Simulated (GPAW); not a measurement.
**AlP (F-43m): refractive index against wavelength**

The refractive index of AlP (F-43m) below the direct gap (3.34 eV on the mesh) is read from one computed spectrum, n = √(Re ε).

Cell: a, b, c = 3.854, 3.854, 3.854 Å (primitive vectors), 2 atoms.

Method: GPAW 26.7.0, PBE, RPA, k-mesh 13×13×13, local fields up to 70 eV, Lorentzian half width 0.12 eV.

Launch of the response step: `OMP_NUM_THREADS=1 python df.py`. The run took 75 s, its band step included, on 1 thread of Arm Neoverse V1, with other jobs on the host.

```
wavelength (nm)  photon energy E (eV)       n
           1550                 0.800  2.7627
           1310                 0.946  2.7754
           1064                 1.165       ?
            850                 1.459  2.8409
            700                 1.771  2.9000
            633                 1.959  2.9443
            532                 2.331  3.0583
```

In the single-oscillator model n² − 1 = E₀E_d/(E₀² − E²), so 1/(n² − 1) = E₀/E_d − E²/(E₀E_d) is linear in E².

Working, on the rows shown:

| x = E² (eV²) | y = 1/(n² − 1) |
| --- | --- |
| 0.639837 | 0.150772 |
| 0.895757 | 0.14919 |
| 2.12762 | 0.141428 |
| 3.13716 | 0.134953 |
| 3.83641 | 0.130397 |
| 5.43137 | 0.119715 |

Means: x̄ = 2.678, ȳ = 0.13774. Σ(x − x̄)(y − ȳ) = -0.1084, Σ(x − x̄)² = 16.77. Slope = -0.1084 / 16.77 = -0.006466; intercept = ȳ − slope · x̄ = 0.15506. Turned back into n, the line misses the rows shown by at most 0.0026.

**Question.** Fill in the last column of the withheld row.

**Answer.** At x = 1.3578 the line gives y = 0.14628, that is 2.7993. The run gave 2.7992, so the interpolation is off by 0.00013, 0.0 % of the range in the table.

Refitted with all rows, the slope is -0.006467 and the intercept 0.15506. These give E₀ = √(intercept/−slope) = 4.90 eV and E_d = E₀/intercept = 31.6 eV; E₀ is 1.5 times the direct gap. The electronic limit at long wavelengths, without lattice vibrations, is n = √(1 + 1/intercept) = 2.729. The cell comes from an older database entry, whose edges can be off by a per cent or so. Excitons are left out; PBE gaps are as a rule too small. The values come from a sum over the points of one k-mesh and carry its error, which grows as the direct gap shrinks.

[Logs are printed without paths, hosts, clocks, repeated set-up lines and the standing remarks that a program may print on its own settings, such as how far it seeks lower states.]
